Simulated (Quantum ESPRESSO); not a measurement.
# Ti K-edge XANES of TiPt (Pm-3m), part 2 of 4

What does one-electron theory with a core hole give for the Ti K edge of TiPt (Pm-3m)?

Quantum ESPRESSO 7.5; X-ray absorption near-edge structure, plane-wave PAW LDA, one-electron final states by a Lanczos continued fraction.

So far. Step 2 (The field without a hole): The mesh shows no gap, so the system is treated as a metal and the core electron is put at the Fermi level (neutral cell). Step 3 (Spectrum without a core hole, Ti atom 2): Main maxima below 30 eV (height): 0.5 eV (0.43), 5.5 eV (0.56), 7.5 eV (0.81), 11.4 eV (1.38), 13.2 eV (1.87), 15.4 eV (1.63), 17.0 eV (2.62), 18.2 eV (1.70) and 21.9 eV (1.59). A K edge sees empty p states.

### 6. The atom with a core hole

Level of this step: all-electron atom with a core hole and its PAW potential, LDA, scalar-relativistic (Quantum ESPRESSO).

The final state has one core electron fewer, so a PAW data set is made for an atom with that hole.

Input file Ti.lda-nx-kjpaw-1sch.ld1.in:

```
&input
   title='Ti', zed=22., rel=1, iswitch=3, dft='PZ',
   config='1s1 2s2 2p6 3s2 3p6 4s2 4p0 3d3'
/
&inputp
   file_pseudopw='Ti.lda-nx-kjpaw-1sch.UPF', author='',
   lpaw=.true.,
   pseudotype=3,
   lloc=-1,
   rcloc=2.55,
   which_augfun='PSQ',
   rmatch_augfun_nc=.true.,
   nlcc=.true.,
   new_core_ps=.true.,
   rcore=1.3,
   tm=.true.,
   zval=5,
   lgipaw_reconstruction=.true., use_paw_as_gipaw=.true.
/
6
4S  1  0  2.00  0.00  2.00  2.75  0.0
4S  1  0  0.00  3.00  2.00  2.75  0.0
4P  2  1  0.00  0.00  2.00  2.75  0.0
4P  2  1  0.00  3.00  2.00  2.75  0.0
3D  3  2  3.00  0.00  1.20  2.30  0.0
3D  3  2  0.00  0.30  1.20  2.30  0.0
```

Launch:

```
$ ld1.x < Ti.lda-nx-kjpaw-1sch.ld1.in > Ti.lda-nx-kjpaw-1sch.ld1.out
```

The log of the run:

```text
     [... banner and references ...]
PAW data will be used for GIPAW calculation
     --------------------------- All-electron run ----------------------------

     Ti
     scalar relativistic calculation

     atomic number is 22.00
     dft =PZ   lsd =0 sic =0 latt =0  beta=0.20 tr2=1.0E-14
     Exchange-correlation= PZ
                           (   1   1   0   0   0   0   0)
     mesh =1177 r(mesh) = 100.37945 a.u. xmin = -7.00 dx = 0.01250
     1 Ry =  13.60569312 eV, c = 137.03599908

     n l     nl                  e(Ry)          e(Ha)          e(eV)
     1 0     1S 1( 1.00)      -374.7178      -187.3589     -5098.2948
     2 0     2S 1( 2.00)       -42.9237       -21.4619      -584.0067
     2 1     2P 1( 6.00)       -36.8948       -18.4474      -501.9799
[...]
final scf error:  6.8E-15 reached in  33 iterations

     Etot =   -1338.010109 Ry,    -669.005054 Ha,  -18204.554937 eV

     Ekin =    1346.381453 Ry,     673.190727 Ha,   18318.452881 eV
     Encl =   -3262.443540 Ry,   -1631.221770 Ha,  -44387.805635 eV
     Eh   =     646.983832 Ry,     323.491916 Ha,    8802.663471 eV
     Exc  =     -68.931854 Ry,     -34.465927 Ha,    -937.865654 eV

     normalization and overlap integrals

     s(1S/1S) =  1.000000  <r> =   0.0688  <r2> =    0.0063  r(max) =   0.0455
     s(1S/2S) = -0.002286
     s(1S/3S) = -0.000832
     s(1S/4S) = -0.000225
     s(2S/2S) =  1.000000  <r> =   0.3148  <r2> =    0.1171  r(max) =   0.2616
[...]
s(2P/2P) =  1.000000  <r> =   0.2756  <r2> =    0.0935  r(max) =   0.2089
     s(2P/3P) = -0.000380
     s(2P/4P) = -0.000075
     s(3S/3S) =  1.000000  <r> =   0.9657  <r2> =    1.0774  r(max) =   0.8365
[...]
Ekin =    1346.381453 Ry,     673.190727 Ha,   18318.452881 eV
     Encl =   -3262.443540 Ry,   -1631.221770 Ha,  -44387.805635 eV
     Eh   =     646.983832 Ry,     323.491916 Ha,    8802.663471 eV
     Exc  =     -68.931854 Ry,     -34.465927 Ha,    -937.865654 eV

     normalization and overlap integrals

[...]
s(2S/4S) = -0.000126
     s(2P/2P) =  1.000000  <r> =   0.2756  <r2> =    0.0935  r(max) =   0.2089
     s(2P/3P) = -0.000380
     s(2P/4P) = -0.000075
     s(3S/3S) =  1.000000  <r> =   0.9657  <r2> =    1.0774  r(max) =   0.8365
     s(3S/4S) = -0.000071
     s(3P/3P) =  1.000000  <r> =   1.0196  <r2> =    1.2276  r(max) =   0.8470
     s(3P/4P) = -0.000044
     s(4S/4S) =  1.000000  <r> =   3.3753  <r2> =   13.1721  r(max) =   2.7772
     s(4P/4P) =  1.000000  <r> =   4.6040  <r2> =   25.0284  r(max) =   3.6563
     s(3D/3D) =  1.000000  <r> =   1.4254  <r2> =    2.7477  r(max) =   0.8794

     ------------------------ End of All-electron run ------------------------

     ---------------------- Testing the pseudopotential ----------------------

     Ti
     scalar relativistic calculation

     atomic number is 22.00   valence charge is  5.00
     dft = SLA  PZ   NOGX NOGC   lsd =0 sic =0 latt =0  beta=0.20 tr2=1.0E-14
     mesh =1177 r(mesh) = 100.37945 xmin = -7.00 dx = 0.01250

     n l     nl             e AE (Ry)        e PS (Ry)    De AE-PS (Ry)
[...]
2 1     4P   1( 0.00)       -0.11621       -0.11621       -0.00000
     3 2     3D   1( 3.00)       -0.41875       -0.41875        0.00000

     eps = 3.2E-18  iter =  4

     Etot =   -1338.010109 Ry,    -669.005054 Ha,  -18204.554937 eV
     Etotps =   -75.760071 Ry,     -37.880035 Ha,   -1030.768272 eV

     Ekin =      31.303198 Ry,      15.651599 Ha,     425.901701 eV
     Encl =     -49.203353 Ry,     -24.601676 Ha,    -669.445716 eV
     Ehrt =      11.071937 Ry,       5.535969 Ha,     150.641378 eV
     Ecxc =     -68.931853 Ry,     -34.465926 Ha,    -937.865634 eV
     (Ecc =     -16.136390 Ry,      -8.068195 Ha,    -219.546775 eV)

     ---------------------- End of pseudopotential test ----------------------
```

Elapsed: 0.74 s, on 1 MPI rank of Arm Neoverse V1, shared host; peak memory 0.16 GiB.

Removing the core electron and adding it to the valence shell costs the free atom 4972.0 eV.

### 7. Supercell with XCH, Ti atom 2

The holes are 5.5 Å apart. The excited electron is kept in the cell, where it fills the lowest empty states and screens the hole.

Input file scf.in:

```
&control
   calculation='scf', prefix='x', pseudo_dir='../pp', outdir='tmp', tprnfor=.true.
/
&system
   ibrav=0, nat=8, ntyp=3, nbnd=35
   ecutwfc=40, ecutrho=470
   occupations='smearing', smearing='mv', degauss=0.015
/
&electrons
   conv_thr=8.0e-08, electron_maxstep=120
   mixing_beta=0.5
/
ATOMIC_SPECIES
Pt 1.0 Pt.lda-n-kjpaw.UPF
Ti0 1.0 Ti.lda-nx-kjpaw-1sch.UPF
Ti 1.0 Ti.lda-nx-kjpaw.UPF
CELL_PARAMETERS angstrom
  3.19200000 3.19200000 3.19200000
  -3.19200000 3.19200000 -3.19200000
  -3.19200000 3.19200000 3.19200000
ATOMIC_POSITIONS crystal
Pt   0.00000000 0.00000000 0.00000000
Pt   0.50000000 0.50000000 0.00000000
Pt   0.00000000 0.50000000 0.50000000
Pt   0.50000000 0.00000000 0.50000000
Ti0  0.50000000 0.00000000 0.00000000
Ti   0.00000000 0.50000000 0.00000000
Ti   0.50000000 0.50000000 0.50000000
Ti   0.00000000 0.00000000 0.50000000
K_POINTS automatic
6 6 6 0 0 0
```

Launch:

```
$ OMP_NUM_THREADS=1 mpirun --oversubscribe --bind-to none -np 4 pw.x -nk 4 -in scf.in > scf.out
```

The log of the run:

```text
     [... banner and references ...]
[banner, memory and clock lines left out]
using ibrav=0 with symmetry is DISCOURAGED, use correct ibrav instead

     G-vector sticks info

     bravais-lattice index     =            0
     lattice parameter (alat)  =      10.4477  a.u.
     unit-cell volume          =     877.9004 (a.u.)^3
     number of atoms/cell      =            8
     number of atomic types    =            3
     number of electrons       =        57.00
     number of Kohn-Sham states=           35
     kinetic-energy cutoff     =      40.0000  Ry
     charge density cutoff     =     470.0000  Ry
     scf convergence threshold =      8.0E-08
     mixing beta               =       0.5000
     number of iterations used =            8  plain     mixing
     Exchange-correlation= SLA  PZ   NOGX NOGC
                           (   1   1   0   0   0   0   0)

     celldm(1)=  10.447740  celldm(2)=   0.000000  celldm(3)=   0.000000
     celldm(4)=   0.000000  celldm(5)=   0.000000  celldm(6)=   0.000000

     crystal axes: (cart. coord. in units of alat)
               a(1) = (   0.577350   0.577350   0.577350 )
               a(2) = (  -0.577350   0.577350  -0.577350 )
               a(3) = (  -0.577350   0.577350   0.577350 )

     reciprocal axes: (cart. coord. in units 2 pi/alat)
               b(1) = (  0.866025  0.866025  0.000000 )
               b(2) = ( -0.000000  0.866025 -0.866025 )
               b(3) = ( -0.866025  0.000000  0.866025 )

     PseudoPot. #1 for Pt:     Pseudo is Projector augmented-wave + core cor, Zval = 10.0

     PseudoPot. #2 for Ti:     Pseudo is Projector augmented-wave + core cor, Zval =  5.0

[...]
total energy              =   -3235.97977741 Ry
     estimated scf accuracy    <       0.00000085 Ry

     iteration # 40     ecut=    40.00 Ry     beta= 0.50
     Davidson diagonalization with overlap
     ethr =  7.94E-10,  avg # of iterations =  2.8

     End of self-consistent calculation

          k = 0.0000 0.0000 0.0000 (  3781 PWs)   bands (ev):

     3.9596   6.7708   6.7708   6.7708   6.8267   6.8267   6.8404   7.0614
     7.0614   8.4101   8.4101   8.4101   8.4513   8.4513   8.4513   9.6057
     9.6057   9.6057  11.1027  11.1027  11.1027  11.6380  11.6380  11.6380
    12.5799  12.5799  12.5799  12.6215  12.6215  12.6215  12.8885  12.8886
    13.3078  13.3078  13.4925

     [... bands of 15 further k-points ...]

     the Fermi energy is    12.4822 ev

!    total energy              =   -3235.97977747 Ry
     total all-electron energy =   -153679.183641 Ry
     estimated scf accuracy    <       0.00000002 Ry
     smearing contrib. (-TS)   =      -0.00178705 Ry
     internal energy E=F+TS    =   -3235.97799042 Ry

     The total energy is F=E-TS. E is the sum of the following terms:
     one-electron contribution =      63.35903000 Ry
     hartree contribution      =      32.28320775 Ry
     xc contribution           =    -176.82856316 Ry
     ewald contribution        =    -267.52001127 Ry
     one-center paw contrib.   =   -2887.27165375 Ry

     convergence has been achieved in  40 iterations

     Forces acting on atoms (cartesian axes, Ry/au):

     atom    1 type  1   force =     0.00000000    0.00000000    0.00000000
     atom    2 type  1   force =     0.00000000    0.00000000    0.00000000
     atom    3 type  1   force =    -0.00000000   -0.00000000   -0.00000000
[...]
atom    7 type  3   force =    -0.00000000    0.00000000   -0.00000000
     atom    8 type  3   force =     0.00000000    0.00000000   -0.00000000

     Total force =     0.000000     Total SCF correction =     0.000000

     XML data file, charge density, pseudopotentials, collected wavefunctions
```

Run time: 96 s. Hardware: 4 MPI ranks; peak memory 0.26 GiB; 6.4 min of CPU time.

Energy with the hole: -2090911.812 eV, cores included.

### 8. Spectrum with XCH, Ti atom 2

The Lanczos recursion gives the spectrum without computing empty bands; each polarisation needs a run of its own on the full k mesh. xe0 is set between filled and empty states, and states below it are cut, here at the Fermi level, which holds the excited electron. The file of filecore holds the core orbital, taken from the hole-free data set.

Input file xspectra.in:

```
&input_xspectra
   calculation='xanes_dipole', edge='K'
   prefix='x', outdir='tmp', xiabs=2, xe0=12.4822
   xonly_plot=.false., x_save_file='xanes.sav'
   xniter=3000, xcheck_conv=20, xerror=0.005
   xcoordcrys=.false., xepsilon(1)=1, xepsilon(2)=0, xepsilon(3)=0
/
&plot
   xnepoint=413, xemin=-10, xemax=45, terminator=.true., cut_occ_states=.true.
   xgamma=0.4
/
&pseudos
   filecore='../Ti.wfc'
/
&cut_occ
   cut_desmooth=0.1, cut_stepl=0.05, cut_stepu=0.05, cut_ierror=1e-5
/
5 5 5 0 0 0
```

Launch:

```
$ OMP_NUM_THREADS=1 mpirun --oversubscribe --bind-to none -np 4 xspectra.x -nk 4 -in xspectra.in > xspectra.out
```

The log of the run:

```text
     [... banner and references ...]
Reading input_file

     calculation: xanes_dipole

     xepsilon  [cartesian coordinates]:   1.000000   0.000000   0.000000

     xonly_plot: FALSE
        => complete calculation: Lanczos + spectrum plot

     filecore (core-wavefunction file): ../Ti.wfc

     main plot parameters:
        cut_occ_states: TRUE
        gamma_mode:  constant
        -> using xgamma [eV]:  0.40
        xemin [eV]: -10.00
        xemax [eV]:  45.00
        xnepoint:  413
        xe0 [eV]:  12.482200 (energy zero read in input file)

     WARNING: variable ef_r is obsolete

                      Reading SCF save directory: x.save

     tmp/x.save/

     Exchange-correlation= PZ
                           (   1   1   0   0   0   0   0)

     G-vector sticks info

                           Getting the Fermi energy

     From SCF save directory:
        ehomo [eV]:   12.8451 (highest occupied level)
        elumo [eV]:   12.8571 (lowest occupied level)
        ef    [eV]:   12.8451

     -> ef (in eV) will be written in x_save_file

                           Energy zero of the spectrum

     -> ef will NOT be used as energy zero of the spectrum
       (because xe0 read in input file)

     G-vector sticks info

     bravais-lattice index     =            0
     lattice parameter (alat)  =      10.4477  a.u.
     unit-cell volume          =     877.9004 (a.u.)^3
     number of atoms/cell      =            8
     number of atomic types    =            3
     number of electrons       =        57.00
     number of Kohn-Sham states=           35
     kinetic-energy cutoff     =      40.0000  Ry
     charge density cutoff     =     470.0000  Ry
     Exchange-correlation= PZ
                           (   1   1   0   0   0   0   0)

     celldm(1)=  10.447740  celldm(2)=   0.000000  celldm(3)=   0.000000
     celldm(4)=   0.000000  celldm(5)=   0.000000  celldm(6)=   0.000000

     crystal axes: (cart. coord. in units of alat)
               a(1) = (   0.577350   0.577350   0.577350 )
               a(2) = (  -0.577350   0.577350  -0.577350 )
               a(3) = (  -0.577350   0.577350   0.577350 )

     reciprocal axes: (cart. coord. in units 2 pi/alat)
               b(1) = (  0.866025  0.866025  0.000000 )
               b(2) = ( -0.000000  0.866025 -0.866025 )
               b(3) = ( -0.866025  0.000000  0.866025 )

     PseudoPot. #1 for Pt:     Pseudo is Projector augmented-wave + core cor, Zval = 10.0

     PseudoPot. #2 for Ti:     Pseudo is Projector augmented-wave + core cor, Zval =  5.0

     PseudoPot. #3 for Ti:     Pseudo is Projector augmented-wave + core cor, Zval =  4.0

     atomic species   valence    mass     pseudopotential
     Pt               10.00     1.00000     Pt( 1.00)
     Ti0               5.00     1.00000     Ti( 1.00)
     Ti                4.00     1.00000     Ti( 1.00)

     48 Sym. Ops., with inversion, found

   Cartesian axes

     site n.     atom                  positions (alat units)
         1        Pt     tau(   1) = (   0.0000000   0.0000000   0.0000000  )
         2        Pt     tau(   2) = (   0.0000000   0.5773503   0.0000000  )
         3        Pt     tau(   3) = (  -0.5773503   0.5773503   0.0000000  )
         4        Pt     tau(   4) = (   0.0000000   0.5773503   0.5773503  )
         5        Ti0    tau(   5) = (   0.2886751   0.2886751   0.2886751  )
         6        Ti     tau(   6) = (  -0.2886751   0.2886751  -0.2886751  )
         7        Ti     tau(   7) = (  -0.2886751   0.8660254   0.2886751  )
         8        Ti     tau(   8) = (  -0.2886751   0.2886751   0.2886751  )

     number of k points=   125  Marzari-Vanderbilt smearing, width (Ry)=  0.0150

     Number of k-points >= 100: set verbosity='high' to print them.

     Dense  grid:   150805 G-vectors     FFT dimensions: (  80,  80,  80)

     Smooth grid:    29853 G-vectors     FFT dimensions: (  48,  48,  48)

     The potential is recalculated from file :
     tmp/x.save/charge-density

     Starting wfcs are   72 atomic wfcs
     Checking if some PAW data can be deallocated...

               Reading core wavefunction file for the absorbing atom

     ../Ti.wfc successfully read

                              Attributing the PAW radii
                     for the absorbing atom [units: Bohr radius]

        PAW proj 1: r_paw(l= 0)= 4.12  (1.5*r_cut)
        PAW proj 2: r_paw(l= 0)= 4.12  (1.5*r_cut)
        PAW proj 3: r_paw(l= 1)= 4.12  (1.5*r_cut)
        PAW proj 4: r_paw(l= 1)= 4.12  (1.5*r_cut)
        PAW proj 5: r_paw(l= 2)= 3.45  (1.5*r_cut)
        PAW proj 6: r_paw(l= 2)= 3.45  (1.5*r_cut)

        NB: The calculation will not necessary use all these r_paw values.
            - For a edge in the electric-dipole approximation,
              only the r_paw(l=1) values are used.
            - For a K edge in the electric-quadrupole approximation,
              only the r_paw(l=2) values are used.

            - For a L2 or L3 edge in the electric-quadrupole approximation,

              all projectors (s, p and d) are used.

                          Starting XANES calculation
                     in the electric dipole approximation

     Method of calculation based on the Lanczos recursion algorithm
        - STEP 1: Construction of a kpoint-dependent Lanczos basis,
          in which the Hamiltonian is tridiagonal (each 'iter'
          corresponds to the calculation of one more Lanczos vector)
        - STEP 2: Calculation of the cross-section as a continued fraction
          averaged over the k-points.

     ... Begin STEP 1 ...

        Radial transition matrix element(s) used in the calculation of the
        initial vector of the Lanczos basis (|tilde{phi}_abs> normalized)
        | For PAW proj. (l=1) #1: radial matrix element =   0.005710984
        | For PAW proj. (l=1) #2: radial matrix element =   0.009600194

NB: the    32 k-point are not all listed below because npool=  4
        |-------------------------------------------------------------
        ! k-point #     1:  ( 0.0000,  0.0000,  0.0000),  0.0160,   1
        |-------------------------------------------------------------
 okvan= T
        |   Norm of the initial Lanczos vector: 0.69696920E-02
        |   Estimated error at iter     20:   1.00715142
        |   Estimated error at iter     40:   0.65387077
        |   Estimated error at iter     60:   0.19347412
        |   Estimated error at iter     80:   0.00883821
        !   => CONVERGED at iter    100 with error=  0.00000233
        |-------------------------------------------------------------
        ! k-point #     2:  (-0.1732,  0.0000,  0.1732),  0.0160,   1
        |-------------------------------------------------------------
 okvan= T
        |   Norm of the initial Lanczos vector: 0.69697159E-02
        |   Estimated error at iter     20:   1.00715106
[...]
!   => CONVERGED at iter    320 with error=  0.00161362
        |-------------------------------------------------------------
     [... 29 further k-points ...]
        ! k-point #    32:  ( 0.0000,  0.3464, -0.0000),  0.0160,   1
        |-------------------------------------------------------------
 okvan= T
        |   Norm of the initial Lanczos vector: 0.69697401E-02
[...]
|   Estimated error at iter    120:   0.10946494
        |   Estimated error at iter    140:   0.09106964
        |   Estimated error at iter    160:   0.00603342
        !   => CONVERGED at iter    180 with error=  0.00189609

     Results of STEP 1 successfully written in x_save_file
     x_save_file name:
     ->  xanes.sav
     x_save_file version:  2

     ... End STEP 1 ...

     ... Begin STEP 2 ...

     The spectrum is calculated using the following parameters:
        xe0 [eV]:   12.4822
        the occupied states are elimintate from the spectrum
        xemin [eV]: -10.00
        xemax [eV]:  45.00
        xnepoint:  413
        constant broadening parameter [eV]:    0.400
        Core level energy [eV]:  -4966.
         (from electron binding energy of neutral atoms in X-ray data booklet)

     Cross-section successfully written in xanes.dat

     ... End STEP 2 ...

                                END JOB XSpectra
```

Run time: 52 s. Hardware: 4 MPI ranks; peak memory 0.21 GiB; 3.5 min of CPU time.

The Ti K spectrum, Ti atom 2, excited-electron core hole (neutral cell) (energy from the energy zero of the input (xe0, at the border of filled and empty states); intensity scaled to a mean of 1 over the first 20 eV; the points at xe0, where the cut of filled states can leave a spike, are interpolated):

```
E (eV)  intensity
  -2.0       0.03
  -1.4       0.04
  -0.8       0.07
  -0.2       0.18
   0.4       0.35
   1.0       0.25
   1.6       0.18
   2.2       0.19
   2.8       0.32
   3.4       0.46
   4.0       0.47
   4.6       0.51
   5.2       0.46
   5.8       0.58
   6.4       0.42
   7.0       0.65
   7.6       0.67
   8.2       0.71
   8.8       0.96
   9.4       0.88
  10.0       1.06
  10.6       1.41
  11.2       1.14
  11.8       1.26
  12.4       1.42
  13.0       1.63
  13.6       1.47
  14.2       1.27
  14.8       1.27
  15.4       1.89
  16.0       1.96
  16.6       2.27
  17.2       1.84
  17.8       1.51
  18.4       1.52
  19.0       1.36
  19.6       0.92
  20.2       0.89
  20.8       0.77
  21.4       1.00
  22.0       1.37
  22.6       1.29
  23.2       0.99
  23.8       1.12
  24.4       1.49
  25.0       1.01
  25.6       0.89
  26.2       0.93
  26.8       0.78
  27.4       0.76
  28.0       0.89
  28.6       1.08
  29.2       1.12
  29.8       1.50
  30.4       1.22
  31.0       1.18
  31.6       1.03
```

Main maxima below 30 eV (height): 0.5 eV (0.36), 4.6 eV (0.52), 5.8 eV (0.58), 13.1 eV (1.65), 15.6 eV (2.08), 16.6 eV (2.28), 18.6 eV (1.60), 24.3 eV (1.49) and 29.8 eV (1.50). 

The total-energy difference is 4971.53 eV. One term is added: -22.68 eV, since the hole is spin-paired here and a spin-polarised one costs that much less in the free atom (computed apart). The photon energy is then 4948.85 eV. The tabulated edge of the element is 4966 eV. The functional leaves an error in such absolute values: in the free atom LDA prices this hole 13.2 eV below PBE (computed apart), and PBE is itself good to a few eV.

(Part 2 of 4 ends here.)

[Banner, clock and machine lines of the logs are left out without a mark of their own.]

[Logs are printed without paths, hosts, clocks, repeated set-up lines and the standing remarks that a program may print on its own settings, such as how far it seeks lower states.]

[Hosts, paths, dates, database ids (printed as entryN), source tags and the programs' standing remarks are cut or masked in the printed files.]

[Lists of maxima count a maximum above −3 eV only where it reaches 4 % of the highest in the window and stands out from its surroundings by 2 % of it (1.5 % where it reaches 55 %); shoulders and weaker maxima are passed over, and of the rest the first, up to two pre-edge ones and the few strongest are named.]
